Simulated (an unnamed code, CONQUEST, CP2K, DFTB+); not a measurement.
**Other levels on Rb2S3 (Cmc2_1) (80 atoms)**

The cell holds 80 atoms: 32 Rb and 48 S. Cell: a = 15.026 Å, b = 10.375 Å, c = 15.538 Å, α = 90.0°, β = 90.0°, γ = 90.0°. It derives from Rb2S3 (Cmc2_1), repeated 2×1×2. Rb2S3, space group Cmc2_1, structure from the Crystallography Open Database, 2 x 1 x 2 conventional cells; every coordinate displaced by a Gaussian of 0.06 Å. Then every atom was moved at random, 0.03 Å r.m.s. a Cartesian component.

Geometry: as built.

The reference, a calculation:

- method: Kohn-Sham DFT, PBE, PAW, plane waves (unnamed code); cutoff 420 eV, Γ point, fermi-dirac smearing of 0.05 eV; PAW set soft_2
- r.m.s. force component: 0.7484 eV/Å
- longest force: 6.631 eV/Å
- pressure: 1.256 GPa
- gap (highest filled to lowest empty level): 1.134 eV
- SCF cycles: 8
- time: 26 s on 4 threads of Intel Xeon Platinum 8259CL at 2.50GHz (Skylake/Cascade Lake), shared host
- CPU time: 84 s

Runs, in no order:
A. CP2K PBE, SZV-MOLOPT-SR, 600/60 Ry, diagonalisation: Kohn-Sham DFT, PBE, GTH-PBE pseudopotentials, Gaussian and plane waves, SZV-MOLOPT-SR-GTH, diagonalisation
B. CONQUEST LDA, grid 80 Ha: Kohn-Sham DFT, LDA, norm-conserving pseudopotentials, pseudo-atomic orbitals (double zeta with polarisation), diagonalisation
C. DFTB+ GFN1-xTB: GFN1-xTB tight binding, diagonalisation
D. CONQUEST PBE, grid 80 Ha: Kohn-Sham DFT, PBE, norm-conserving pseudopotentials, pseudo-atomic orbitals (double zeta with polarisation), diagonalisation
E. CP2K PBE, DZVP-MOLOPT-SR, 600/60 Ry, diagonalisation: Kohn-Sham DFT, PBE, GTH-PBE pseudopotentials, Gaussian and plane waves, DZVP-MOLOPT-SR-GTH, diagonalisation

Q: Order them from the smallest to the largest r.m.s. force difference.

E, B, D, C, A.

| run | Δ force, r.m.s. (meV/Å) | share of r.m.s. force (%) |
| --- | --- | --- |
| E. CP2K PBE, DZVP-MOLOPT-SR, 600/60 Ry, diagonalisation | 23.7 | 3.17 |
| B. CONQUEST LDA, grid 80 Ha | 80.7 | 10.8 |
| D. CONQUEST PBE, grid 80 Ha | 172 | 23.0 |
| C. DFTB+ GFN1-xTB | 312 | 41.7 |
| A. CP2K PBE, SZV-MOLOPT-SR, 600/60 Ry, diagonalisation | 870 | 116 |

Periodic xTB results under one method name differ between programs and library versions (DFTB+ here holds tblite 0.3). The electronic-structure runs sample only Γ, in a cell whose shortest periodic width is 10 Å.

[Hosts, paths, dates, database ids (printed as entryN), source tags and the programs' standing remarks are cut or masked in the printed files.]
